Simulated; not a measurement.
Planning a run of the program on TlGaSe2 (I4/mcm). The input:

```yaml
crystal:
  lattice:
    - [-4.0265, 4.0265, 3.2085]
    - [4.0265, -4.0265, 3.2085]
    - [4.0265, 4.0265, -3.2085]
  atoms:
    - { symbol: Tl, position: [0.25, 0.25, 0.0] }
    - { symbol: Tl, position: [0.75, 0.75, 0.0] }
    - { symbol: Ga, position: [0.75, 0.25, 0.5] }
    - { symbol: Ga, position: [0.25, 0.75, 0.5] }
    - { symbol: Se, position: [0.657, 0.157, 0.814] }
    - { symbol: Se, position: [0.157, 0.343, 0.5] }
    - { symbol: Se, position: [0.343, 0.843, 0.186] }
    - { symbol: Se, position: [0.843, 0.657, 0.5] }
kpoints:
  mp_grid: { grid: [4, 4, 4] }
hamiltonian:
  xc: pbe
scf:
  occupations: { method: fixed }
gw:
  n_empty_bands: 956
  ecut_chi: 160.0
  qp_bands: [v2, c2]
  qp_kpoints: band_edges
  screening: { model: godby_needs }
```

```sh
dft run input.yaml --threads 3 --pin off --max-ram 64512MiB --backend cuda --events-out ev --progress --plain --runs-dir out --devices 1 --max-vram 24GiB  # rebuilt from the run's record
```

Question: Estimate wall time and host memory on 1 × NVIDIA H100 80GB HBM3 (shared by 3 runs) with 3 threads of AMD EPYC 7R13 (Zen 3), shared host.

It took 85 s; on shared hardware allow 43 s to 2.8 min. Peak host memory was 7.9 GiB. The sizes that set the cost: 4047 plane waves a state, 13 irreducible k points, 1014 bands summed, 987 plane waves in the screening and 7 SCF cycles.

The screening grows as filled bands × empty bands × pairs of k points, times the square of the screening basis for the matrix.

[Paths, hosts, dates, memory and timing lines, banners, echoed tables and standing remarks are left out of the program output.]

[Logs are printed without paths, hosts, clocks, repeated set-up lines and the standing remarks that a program may print on its own settings, such as how far it seeks lower states.]

[Runs of the session that timed out or met a known fault of the program may be left out.]

[Cells called generated may have been cut or substituted from an entry of the Crystallography Open Database or the Materials Project.]

[Hosts, paths, dates, database ids (printed as entryN), source tags and the programs' standing remarks are cut or masked in the printed files.]
